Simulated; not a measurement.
# Bands by layer and vacuum level of trilayer T-CdBr2, part 2 of 3

How far below the vacuum do the levels of trilayer T-CdBr2 lie, and where along the normal do they sit? Spin–orbit coupling is left out of the bands unless a step names it.

DFT, LDA, plane-wave PAW, default files, scalar-relativistic (the session's first sound run).

So far, gap on the k-mesh (eV): step 2 (the crystal that the slab is cut from) 2.56.

## Step 4: Bands by layer

This is the main run. States are solved along the surface zone's path and weighed by where they lie along the normal, since photoemission sees the top layers.

Contents of input.yaml:

```yaml
crystal:
  lattice:
    - [3.95, 0.0, 0.0]
    - [-1.975, 3.420800345, 0.0]
    - [0.0, 0.0, 30.5583333332]
  atoms:
    - { symbol: Br, position: [0.6666666667, 0.3333333333, 0.7375394779] }
    - { symbol: Cd, position: [0.0, 0.0, 0.6881355777] }
    - { symbol: Br, position: [0.3333333333, 0.6666666667, 0.6389630957] }
    - { symbol: Br, position: [0.0, 0.0, 0.5491100217] }
    - { symbol: Cd, position: [0.3333333333, 0.6666666667, 0.5] }
    - { symbol: Br, position: [0.6666666667, 0.3333333333, 0.4508899783] }
    - { symbol: Br, position: [0.3333333333, 0.6666666667, 0.3610369043] }
    - { symbol: Cd, position: [0.6666666667, 0.3333333333, 0.3118644223] }
    - { symbol: Br, position: [0.0, 0.0, 0.2624605221] }
kpoints:
  mp_grid: { grid: [12, 12, 1] }
scf:
  occupations: { method: fermi_dirac, width: 0.02 }
  n_extra_bands: 14
hamiltonian:
  xc: lda
  pseudopotentials: { kind: paw }
output:
  forces: true
  write_potential: true
  volumetric_format: []
  efg: { contact_densities: true }
  dos:
    projected: true
    de: 0.05
    e_range: [-30, 12]
    method: { smearing: { sigma: 0.12, scheme: gaussian } }
  eigenstates:
    kpoints:
      - [0.33333333, 0.33333333, 0.0]
      - [0.31666667, 0.31666667, 0.0]
      - [0.3, 0.3, 0.0]
      - [0.28333333, 0.28333333, 0.0]
      - [0.26666667, 0.26666667, 0.0]
      - [0.25, 0.25, 0.0]
      # [... 40 more points ...]
      - [0.36666667, 0.26666667, 0.0]
      - [0.35, 0.3, 0.0]
    e_range: [-8.0, 6.0]
    unfold:
      supercell_matrix: [[1, 0, 0], [0, 1, 0], [0, 0, 1]]
      layers:
        axis: 3
        edges: [0.131563, 0.336451, 0.426009, 0.573991, 0.663548, 0.868436]
```

The run is started by

```sh
$ dft run input.yaml --threads 4 --pin off --max-ram 12288MiB --backend cpu --events-out ev --progress --plain --runs-dir out
```

Numbers of over 12 decimals in the logs are rounded to 6 here.

Log:

```text
[...]
Crystal: 9 atoms, lattice volume = 412.909 Å³
Basis set: ecut = 420 eV, 8179 PW (Γ)
Bands: 65, of which v1, the nominal top of the filled ones, is band 51 counted from 1 (50 counted from 0)
Symmetry: 12 space group operations
[...]
k-points: 19 of 144
[...]
SCF iter   1: F=—  HF=-40524.075036 eV  |F-HF|=—  |Δ(HF+E_count)|=         —  Δρ=5.16e-3  dr2=7.63e-2  ethr=1.77e-3  ⟨swp⟩=12.9  Hψ=6833  notcnv=0  defer=32
[...]
SCF iter   7: F=-40524.056070 eV  HF=-40524.056070 eV  |F-HF|=4.85e-8  |Δ(HF+E_count)|=   1.77e-8  Δρ=1.96e-6  dr2=6.26e-8  ethr=9.80e-11  ⟨swp⟩=25.2  Hψ=10984  notcnv=0
SCF 1 converged in 7 iterations: F = -40524.056070 eV  dr2 = 6.26e-8
[...]
SCF converged after 7 iterations
Free energy (F): -40524.056070 eV
[...]
Internal energy: -40524.056070 eV  (E = F + TS)
E sigma→0 (E₀):  -40524.056070 eV
Fermi energy:    1.321570 eV
[...]
--- Forces (eV/Å), atoms counted from 1 ---
  atom   1  Br     0.00000000     0.00000000     0.08605097
  atom   2  Cd     0.00000000     0.00000000     0.05007362
  atom   3  Br     0.00000000    -0.00000000     0.02763735
  atom   4  Br     0.00000000     0.00000000    -0.00528376
  atom   5  Cd     0.00000000     0.00000000     0.00000000
  atom   6  Br     0.00000000    -0.00000000     0.00528376
  atom   7  Br     0.00000000     0.00000000    -0.02763735
  atom   8  Cd    -0.00000000    -0.00000000    -0.05007362
  atom   9  Br     0.00000000    -0.00000000    -0.08605097
  max |Σ_I F_I| component: 1.39e-17 eV/Å
[...]
atom   1  Br V_zz =    -7.038671   η = 0.0000   by run symmetry: allowed
            electrostatic potential = -4902.794540 V   contact ρ = 291868.661682 e/Å³
  atom   2  Cd V_zz =    +1.399217   η = 0.0000   by run symmetry: allowed
            electrostatic potential = -7697.872094 V   contact ρ = 1031696.766227 e/Å³
  atom   3  Br V_zz =    -6.867988   η = 0.0000   by run symmetry: allowed
            electrostatic potential = -4902.756529 V   contact ρ = 291869.708024 e/Å³
  atom   4  Br V_zz =    -7.018170   η = 0.0000   by run symmetry: allowed
            electrostatic potential = -4902.757310 V   contact ρ = 291869.728927 e/Å³
  atom   5  Cd V_zz =    +1.583524   η = 0.0000   by run symmetry: allowed
            electrostatic potential = -7697.858546 V   contact ρ = 1031697.333420 e/Å³
  atom   6  Br V_zz =    -7.018170   η = 0.0000   by run symmetry: allowed
            electrostatic potential = -4902.757310 V   contact ρ = 291869.728927 e/Å³
  atom   7  Br V_zz =    -6.867988   η = 0.0000   by run symmetry: allowed
            electrostatic potential = -4902.756529 V   contact ρ = 291869.708024 e/Å³
  atom   8  Cd V_zz =    +1.399217   η = 0.0000   by run symmetry: allowed
            electrostatic potential = -7697.872094 V   contact ρ = 1031696.766227 e/Å³
  atom   9  Br V_zz =    -7.038671   η = 0.0000   by run symmetry: allowed
            electrostatic potential = -4902.794540 V   contact ρ = 291868.661682 e/Å³
--- Band table (eV; the first three rows and the last of 19) ---
  k-point 0: bands = [... 47 lower, -0.2750, -0.2750, -0.2117, -0.2117, 2.6458, 3.2006, 3.8676, 4.7735, ... 10 higher]
  k-point 1: bands = [... 47 lower, -0.3835, -0.2798, -0.2514, -0.2046, 2.9646, 3.4178, 3.9798, 5.0529, ... 10 higher]
  k-point 2: bands = [... 47 lower, -0.4563, -0.2973, -0.1943, -0.1648, 3.5980, 3.8423, 4.1275, 5.5320, ... 10 higher]
  k-point 18: bands = [... 47 lower, -0.7438, -0.6034, -0.5222, -0.5222, 4.3221, 4.3221, 4.3443, 6.8216, ... 10 higher]
```

The job ended after 17 s (4 threads of AMD EPYC 9R14 (Zen 4), shared host; peak memory 1.3 GiB).

This step gave:

```yaml
free_energy: -40524.0561 eV
fermi_energy: 1.322 eV
share_of_occupied_states_in_no_projected_shell: 0.0083 of the occupied states in the window
ionisation_potential_upper_face: 7.148 eV
upper_vacuum_level_less_the_lowest_empty_level_kohn_sham_affinity: 4.443 eV
ionisation_potential_lower_face: 7.148 eV
```

A(k,E), total over k along the path and E. Zero: valence-band maximum.

Ten even steps from '_' (0.0 eV⁻¹) to '@' (11.0 eV⁻¹), each cell a mean:
```
______________..--::__________..::::....::::::::::::________
__________________::--..__..----..................__________
______________________::----..______________________________
----------------::....______....::::::......______..::------
________________..::..........::::....::::::::::::::..______
____________________..........______________......__________
________________________..__________________________________
____________________________________________________________
____________________________________________________________
____________________________________________________________
________..........................................__________
========----====**##%%@@@@@@%%##**++++++++++++++++==========
====----==++******##%%%%%%%%%%%%##++----::::::::::----======
____::--====----**++--::..::--==++++++++++======----::..____
======------==++::..__________..::----::----======++++======
##**++======::..__________________..::--::..______....==**##
..::::::..______..::::::::::::::....__..::--------------::..
::::::----------::::::......::::::----------------::::::::::
..........______________________________....::::::::........
____________________________________________________________
____________________________________________________________
____________________________________________________________
```
Columns: k along the path (Å⁻¹) from 0 to 2.51; rows upwards: E (eV) from -6.32 to 6.22.

A(k,E), top over k along the path and E. Zero: valence-band maximum.

Values in eV⁻¹, 12 rows by 16 columns, each cell a mean:
```
0.04 0.04 0.05 0.12 0.45 0.39 0.09 0.23 0.52 0.50 0.47 0.51 0.53 0.38 0.07 0.04
0.54 0.46 0.43 0.43 0.21 0.22 0.46 0.35 0.15 0.19 0.14 0.08 0.06 0.10 0.31 0.53
0.09 0.16 0.19 0.20 0.42 0.49 0.42 0.45 0.51 0.44 0.50 0.55 0.53 0.51 0.31 0.10
0.02 0.02 0.02 0.02 0.02 0.10 0.22 0.17 0.04 0.02 0.03 0.04 0.06 0.04 0.02 0.02
0.02 0.02 0.02 0.02 0.02 0.03 0.04 0.03 0.03 0.02 0.02 0.02 0.02 0.02 0.02 0.02
0.06 0.08 0.12 0.14 0.15 0.17 0.22 0.19 0.16 0.16 0.15 0.15 0.15 0.12 0.07 0.06
1.02 0.94 0.93 1.20 1.40 1.86 2.08 2.01 1.60 1.12 0.99 0.98 0.98 1.00 1.02 1.03
0.41 0.71 0.90 0.99 1.09 0.62 0.32 0.42 0.88 1.18 1.05 1.01 1.01 0.96 0.64 0.39
1.30 1.06 0.82 0.43 0.13 0.14 0.20 0.18 0.12 0.29 0.55 0.49 0.34 0.47 0.99 1.31
0.55 0.56 0.57 0.56 0.54 0.49 0.43 0.46 0.53 0.55 0.58 0.68 0.80 0.75 0.61 0.55
0.07 0.07 0.05 0.03 0.02 0.02 0.02 0.02 0.02 0.03 0.04 0.08 0.10 0.10 0.08 0.07
0.01 0.01 0.01 0.01 0.01 0.01 0.01 0.01 0.01 0.01 0.01 0.01 0.01 0.01 0.01 0.01
```
Columns: k along the path (Å⁻¹) from 0 to 2.51; rows upwards: E (eV) from -6.32 to 6.22.

A(k,E), middle over k along the path and E. Zero: valence-band maximum.

Ten even steps from '0' (0.01 eV⁻¹) to '9' (3.43 eV⁻¹), each cell a mean:
```
000000013100000121111122111000
000000000231012211111111100000
000000000012331000000000000000
333333332211111122211110112233
000000001101110111122111111000
000000000011001000000111100000
000000000000100000000000000000
000000000000000000000000000000
000000000000000000000000000000
000000000000000000000000000000
000011111111111111111111110000
333333345789998765544444333333
333234566677777753332222333333
002344334542123455544433322110
433332343100000123323344455334
654344310000000001222100012456
222221001111111110012322233332
222223332221112223332233322222
222110000000000000001222222222
000000000000000000000000000000
000000000000000000000000000000
000000000000000000000000000000
```
Columns: k along the path (Å⁻¹) from 0 to 2.51; rows upwards: E (eV) from -6.32 to 6.22.

Peaks of A(k,E) at the labelled points: for each region the eleven nearest the zero at most, each over 6 % of that point's highest, and the highest may be left out; weight and spread sum the levels within three half widths or 0.3 eV, so near peaks share levels. Peaks of the spectral function, the first 40 of 85 rows:

| point | weight on | E (eV) | A (1/eV) | weight near the peak | rms spread of levels (eV) |
| --- | --- | --- | --- | --- | --- |
| K | total | -4.02 | 8.683 | 3 | 0.036 |
| K | total | -2.88 | 10.7 | 4 | 0.125 |
| K | total | -2.58 | 11.21 | 6 | 0.148 |
| K | total | -2.2 | 10.43 | 3 | 0.006 |
| K | total | -0.78 | 9.027 | 4 | 0.104 |
| K | total | -0.5 | 9.722 | 6 | 0.143 |
| K | total | 4.38 | 9.425 | 3 | 0.01 |
| K | top | -4 | 1.933 | 0.605 | 0.009 |
| K | top | -2.86 | 1.665 | 1.24 | 0.138 |
| K | top | -2.58 | 2.895 | 1.24 | 0.138 |
| K | top | -2.2 | 2.165 | 0.614 | 0.006 |
| K | top | -0.76 | 1.907 | 1.225 | 0.136 |
| K | top | -0.52 | 1.894 | 1.225 | 0.136 |
| K | top | 4.38 | 2.196 | 0.688 | 0.002 |
| K | middle | -4.08 | 3.057 | 0.961 | 0.015 |
| K | middle | -2.88 | 4.426 | 1.366 | 0.044 |
| K | middle | -2.58 | 1.772 | 1.683 | 0.122 |
| K | middle | -2.2 | 3.421 | 1.024 | 0.006 |
| K | middle | -0.8 | 2.61 | 0.837 | 0.08 |
| K | middle | -0.46 | 2.983 | 0.932 | 0.042 |
| K | middle | 4.4 | 2.918 | 0.916 | 0.004 |
| Γ | total | -3.78 | 3.633 | 2 | 0.149 |
| Γ | total | -3.48 | 3.81 | 1 | 0 |
| Γ | total | -3.14 | 3.583 | 1 | 0 |
| Γ | total | -1.62 | 3.669 | 1 | 0 |
| Γ | total | -0.88 | 12.99 | 7 | 0.108 |
| Γ | total | -0.78 | 13.33 | 7 | 0.108 |
| Γ | total | -0.22 | 15.98 | 7 | 0.074 |
| Γ | total | 2.7 | 3.368 | 1 | 0 |
| Γ | total | 3.26 | 3.427 | 1 | 0 |
| Γ | total | 3.92 | 3.392 | 1 | 0 |
| Γ | total | 4.94 | 6.737 | 3 | 0.076 |
| Γ | top | -3.78 | 0.526 | 0.44 | 0.134 |
| Γ | top | -3.48 | 1.112 | 0.315 | 0 |
| Γ | top | -3.14 | 0.839 | 0.232 | 0 |
| Γ | top | -1.62 | 0.694 | 0.19 | 0 |
| Γ | top | -0.76 | 2.493 | 1.242 | 0.113 |
| Γ | top | -0.22 | 3.469 | 1.438 | 0.069 |
| Γ | top | 2.7 | 0.666 | 0.194 | 0 |
| Γ | top | 3.26 | 1.094 | 0.329 | 0 |

The DOS has structure finer than the step of the table below, so its rows give means over 1 eV, whole bins alone (the curve runs from -16.1 to 7.51 eV). Peaks (eV: height): total -13.6: 30.0, -6.9: 66.4, -0.5: 14.6, 4.1: 9.62; Br 4p -3.9: 5.43, -3.0: 5.70, -1.7: 10.7, -0.5: 13.8; Cd 4d -6.9: 64.0; Cd 5s -14.0: 0.822, -3.9: 2.62, 4.1: 5.22.

* holds the states left over by the projection beside any projected weight of its own. The DOS by E, zero at the valence-band maximum; means over each step; values in states/eV/cell:

| E (eV) | total | Br 4p | Cd 4d | Cd 5s | Cd 5p* | Br 4s |
| --- | --- | --- | --- | --- | --- | --- |
| -15 | 0.00291 | 0 | 0 | 6.4e-4 | 0 | 0.00226 |
| -14 | 10.0 | 0.0647 | 0.172 | 0.486 | 0.00224 | 9.26 |
| -13 | 1.99 | 0.00887 | 0.0509 | 0.0107 | 4.1e-4 | 1.92 |
| -12 | 0 | 0 | 0 | 0 | 0 | 0 |
| -11 | 0 | 0 | 0 | 0 | 0 | 0 |
| -10 | 0 | 0 | 0 | 0 | 0 | 0 |
| -9 | 0 | 0 | 0 | 0 | 0 | 0 |
| -8 | 0.00247 | 1.5e-4 | 0.00232 | 0 | 0 | 0 |
| -7 | 30.0 | 1.03 | 28.7 | 0.0351 | 0.0308 | 0.207 |
| -6 | 0.0335 | 4.9e-4 | 0.0324 | 1.6e-5 | 1.7e-5 | 5.1e-4 |
| -5 | 0.00109 | 7.0e-4 | 6.5e-5 | 3.1e-4 | 0 | 0 |
| -4 | 5.59 | 3.59 | 0.179 | 1.57 | 0.0338 | 0.221 |
| -3 | 4.88 | 4.42 | 0.114 | 0.139 | 0.136 | 0.0704 |
| -2 | 8.67 | 8.16 | 0.142 | 0.0615 | 0.264 | 0.0390 |
| -1 | 10.2 | 9.70 | 0.311 | 0.0258 | 0.163 | 0.0193 |
| 0 | 6.64 | 6.28 | 0.300 | 0.00548 | 0.0417 | 0.00575 |
| 1 | 0 | 0 | 0 | 0 | 0 | 0 |
| 2 | 2.7e-4 | 6.1e-5 | 0 | 1.5e-4 | 0 | 4.4e-5 |
| 3 | 0.507 | 0.147 | 6.3e-4 | 0.281 | 0.0472 | 0.0316 |
| 4 | 5.32 | 1.78 | 0.00493 | 2.90 | 0.461 | 0.181 |
| 5 | 0.613 | 0.0676 | 2.1e-4 | 0.0992 | 0.443 | 0.00283 |
| 6 | 3.55 | 0.0867 | 8.8e-4 | 0.0667 | 3.39 | 0.00978 |
| 7 | 5.52 | 0.123 | 0.00154 | 0.0385 | 5.36 | 0.00470 |

Simulated valence spectra by photon energy, shown to 13 eV, since a deeper line would dwarf them at some energies; the 100 % can be that line's tail at the edge; this run's widths, added to any smearing of the DOS itself: Gaussian 0.1 eV, Lorentzian 0.1 eV. Intensity against binding energy, zero at the valence-band maximum; values in % of the maximum within 13 eV:

| binding energy (eV) | 21.2 eV | 150 eV | 1486.7 eV | 8047.8 eV | 9251.7 eV |
| --- | --- | --- | --- | --- | --- |
| -1 | 0.840 | 0.218 | 0.115 | 0.267 | 0.290 |
| 0 | 33.9 | 7.72 | 4.39 | 10.8 | 11.7 |
| 1 | 63.8 | 15.8 | 7.38 | 18.3 | 19.8 |
| 2 | 51.2 | 12.3 | 5.91 | 15.2 | 16.6 |
| 3 | 32.4 | 7.92 | 3.90 | 10.1 | 11.0 |
| 4 | 28.3 | 8.83 | 4.35 | 14.8 | 17.0 |
| 5 | 0.841 | 0.414 | 0.328 | 0.516 | 0.553 |
| 6 | 1.36 | 1.19 | 1.15 | 1.23 | 1.24 |
| 7 | 92.5 | 89.3 | 89.6 | 90.0 | 90.0 |
| 8 | 1.01 | 0.920 | 0.905 | 0.962 | 0.974 |
| 9 | 0.290 | 0.256 | 0.235 | 0.299 | 0.313 |
| 10 | 0.149 | 0.146 | 0.117 | 0.208 | 0.229 |
| 11 | 0.0951 | 0.133 | 0.0856 | 0.245 | 0.283 |
| 12 | - | 0.221 | 0.106 | 0.505 | 0.603 |

Maxima picked by a test of local sharpness, so broad peaks and shoulders can be missing; peaks within 0.45 eV of a curve's cut are left out. Valence peaks, by row:

| photon energy (eV) | binding energy (eV) | height (% of the maximum within 13 eV) | main shell | its share (%) |
| --- | --- | --- | --- | --- |
| 21.2 | 6.869 | 100 | Cd 4d | 91.55 |
| 21.2 | 3.819 | 31.34 | Br 4p | 98.18 |
| 21.2 | 2.969 | 32.82 | Br 4p | 98.99 |
| 21.2 | 1.719 | 61.29 | Br 4p | 99.38 |
| 21.2 | 0.4691 | 81.67 | Br 4p | 98.55 |
| 150 | 13.57 | 59.65 | Br 4s | 97.7 |
| 150 | 6.869 | 100 | Cd 4d | 96.88 |
| 150 | 3.819 | 9.963 | Br 4p | 71.69 |
| 150 | 2.969 | 8.004 | Br 4p | 94.01 |
| 150 | 1.719 | 15.12 | Br 4p | 96.71 |
| 150 | 0.4691 | 20.93 | Br 4p | 93.69 |
| 1487 | 13.62 | 21.63 | Br 4s | 94.55 |
| 1487 | 6.869 | 100 | Cd 4d | 98.66 |
| 1487 | 3.819 | 4.849 | Br 4p | 69.06 |
| 1487 | 1.719 | 6.856 | Br 4p | 94.03 |
| 1487 | 0.4691 | 9.618 | Br 4p | 87.25 |
| 8048 | 13.62 | 147.4 | Br 4s | 98.59 |
| 8048 | 6.869 | 100 | Cd 4d | 94.54 |
| 8048 | 3.769 | 16.9 | Br 4p | 51.46 |
| 8048 | 2.969 | 10.11 | Br 4p | 91.25 |
| 8048 | 1.719 | 17.55 | Br 4p | 94.71 |
| 8048 | 0.4191 | 22.85 | Br 4p | 94.18 |
| 9252 | 13.62 | 178.4 | Br 4s | 98.7 |
| 9252 | 6.869 | 100 | Cd 4d | 93.67 |
| 9252 | 3.769 | 19.42 | Br 4p | 48.7 |
| 9252 | 2.969 | 11.05 | Br 4p | 90.89 |
| 9252 | 1.719 | 19.13 | Br 4p | 94.5 |
| 9252 | 0.4191 | 24.76 | Br 4p | 94.52 |

The planar mean, electrostatic potential oscillates, so the rows of the table below give means over windows of 1 Å about each position, cut where the curve ends. Its maxima inside the range that stand out by 2 % of the span (Å: eV): 8.9: -1.60, 10.2: -1.68, 12.4: 6.06, 14.7: -1.77, 15.8: -1.77, 18.1: 6.06, 20.4: -1.68, 21.6: -1.60. Its minima: 8.1: -6.69, 9.5: -3.15, 11.0: -6.70, 13.9: -6.75, 15.3: -3.20, 16.7: -6.75, 19.5: -6.70, 21.1: -3.15, 22.5: -6.69.

From the valence-band maximum. Table of planar mean, electrostatic potential by z; means over each step:

| z (Å) | planar mean, electrostatic potential (eV) |
| --- | --- |
| 0 | 7.15 |
| 1 | 7.15 |
| 2 | 7.15 |
| 3 | 7.15 |
| 4 | 7.15 |
| 5 | 7.14 |
| 6 | 7.05 |
| 7 | 4.62 |
| 8 | -5.10 |
| 9 | -2.45 |
| 10 | -2.49 |
| 11 | -5.25 |
| 12 | 3.92 |
| 13 | 2.15 |
| 14 | -5.16 |
| 15 | -2.55 |
| 16 | -2.95 |
| 17 | -3.97 |
| 18 | 5.28 |
| 19 | -0.747 |
| 20 | -4.17 |
| 21 | -2.66 |
| 22 | -3.79 |
| 23 | -1.42 |
| 24 | 6.54 |
| 25 | 7.12 |
| 26 | 7.15 |
| 27 | 7.15 |
| 28 | 7.15 |
| 29 | 7.15 |
| 30 | 7.15 |

Shapes are the site's partial DOS without matrix elements, which overweights lines from ligand s bands. Table of intensity by emission energy less the core level's binding energy, zero at the valence-band maximum; read off at these points; values in % of the unpolarised maximum:

| emission energy less the core level's binding energy (eV) | Br K-beta valence | Br K-beta valence, E along x | Br K-beta valence, E along y | Br K-beta valence, E along z | Br L3-N1 |
| --- | --- | --- | --- | --- | --- |
| -16.0 | 1.39 | 1.36 | 1.36 | 1.45 | 7.49 |
| -15.0 | 1.70 | 1.63 | 1.63 | 1.84 | 23.6 |
| -14.0 | 2.11 | 1.99 | 1.99 | 2.36 | 87.9 |
| -13.0 | 2.42 | 2.32 | 2.32 | 2.63 | 60.7 |
| -12.0 | 2.79 | 2.76 | 2.76 | 2.85 | 14.4 |
| -11.0 | 3.44 | 3.46 | 3.46 | 3.40 | 5.59 |
| -10.0 | 4.51 | 4.57 | 4.57 | 4.37 | 3.00 |
| -9.0 | 6.36 | 6.51 | 6.51 | 6.05 | 1.99 |
| -8.0 | 9.80 | 10.1 | 10.1 | 9.15 | 1.85 |
| -7.0 | 14.3 | 14.7 | 14.7 | 13.5 | 2.83 |
| -6.0 | 18.7 | 19.1 | 19.1 | 17.8 | 1.68 |
| -5.0 | 29.7 | 30.5 | 30.5 | 28.2 | 1.36 |
| -4.0 | 51.0 | 51.9 | 51.9 | 49.2 | 2.75 |
| -3.0 | 74.0 | 75.5 | 75.5 | 71.2 | 2.14 |
| -2.0 | 93.9 | 95.2 | 95.2 | 91.1 | 1.16 |
| -1.4 | 99.8 | 99.5 | 99.5 | 100 | 0.904 |
| -1.3 | 100.0 | 99.3 | 99.3 | 101 | 0.864 |
| -1.0 | 98.9 | 97.2 | 97.2 | 102 | 0.751 |
| 0.0 | 74.7 | 71.1 | 71.1 | 81.8 | 0.451 |
| 1.0 | 39.8 | 37.6 | 37.6 | 44.2 | 0.286 |

Sums over each group's atoms; left-over states aren't shared out by site. Site centres, by row:

| group | element | shell | occupied states | centre of occupied part (eV) | centre up to the window's top (eV) |
| --- | --- | --- | --- | --- | --- |
| layer 1 | Br | 4s | 1.958 | -13.22 | -12.89 |
| layer 1 | Br | 4p | 5.547 | -1.792 | -1.406 |
| layer 2 | Cd | 5s | 0.7764 | -5.95 | -0.003174 |
| layer 2 | Cd | 4d | 9.99 | -6.802 | -6.799 |
| layer 3 | Br | 4s | 1.958 | -13.26 | -12.93 |
| layer 3 | Br | 4p | 5.542 | -1.897 | -1.511 |
| middle | Cd | 5s | 0.7785 | -5.975 | -0.015 |
| middle | Cd | 4d | 9.989 | -6.821 | -6.817 |
| other layers | Br | 4s | 7.833 | -13.25 | -12.92 |
| other layers | Br | 4p | 22.17 | -1.873 | -1.485 |
| other layers | Cd | 5s | 0.7764 | -5.95 | -0.003174 |
| other layers | Cd | 4d | 9.99 | -6.802 | -6.799 |

Shapes are the site's partial DOS without matrix elements, which overweights lines from ligand s bands. Emission peaks, by row:

| line | energy (eV) | height (%) |
| --- | --- | --- |
| Br K-beta valence | -1.269 | 100 |
| Br K-beta valence, E along x | -1.419 | 99.51 |
| Br K-beta valence, E along y | -1.419 | 99.51 |
| Br K-beta valence, E along z | -1.019 | 102.4 |
| Br L3-N1 | -13.67 | 100 |

(Continued in part 3 of 3.)

[Logs are printed without paths, hosts, clocks, repeated set-up lines and the standing remarks that a program may print on its own settings, such as how far it seeks lower states.]

[Hosts, paths, dates, database ids (printed as entryN), source tags and the programs' standing remarks are cut or masked in the printed files.]

[Maps of the electrostatic potential energy from the program leave out the sawtooth potential of an applied field or a dipole correction, so their vacuum need not be flat; work functions include it.]
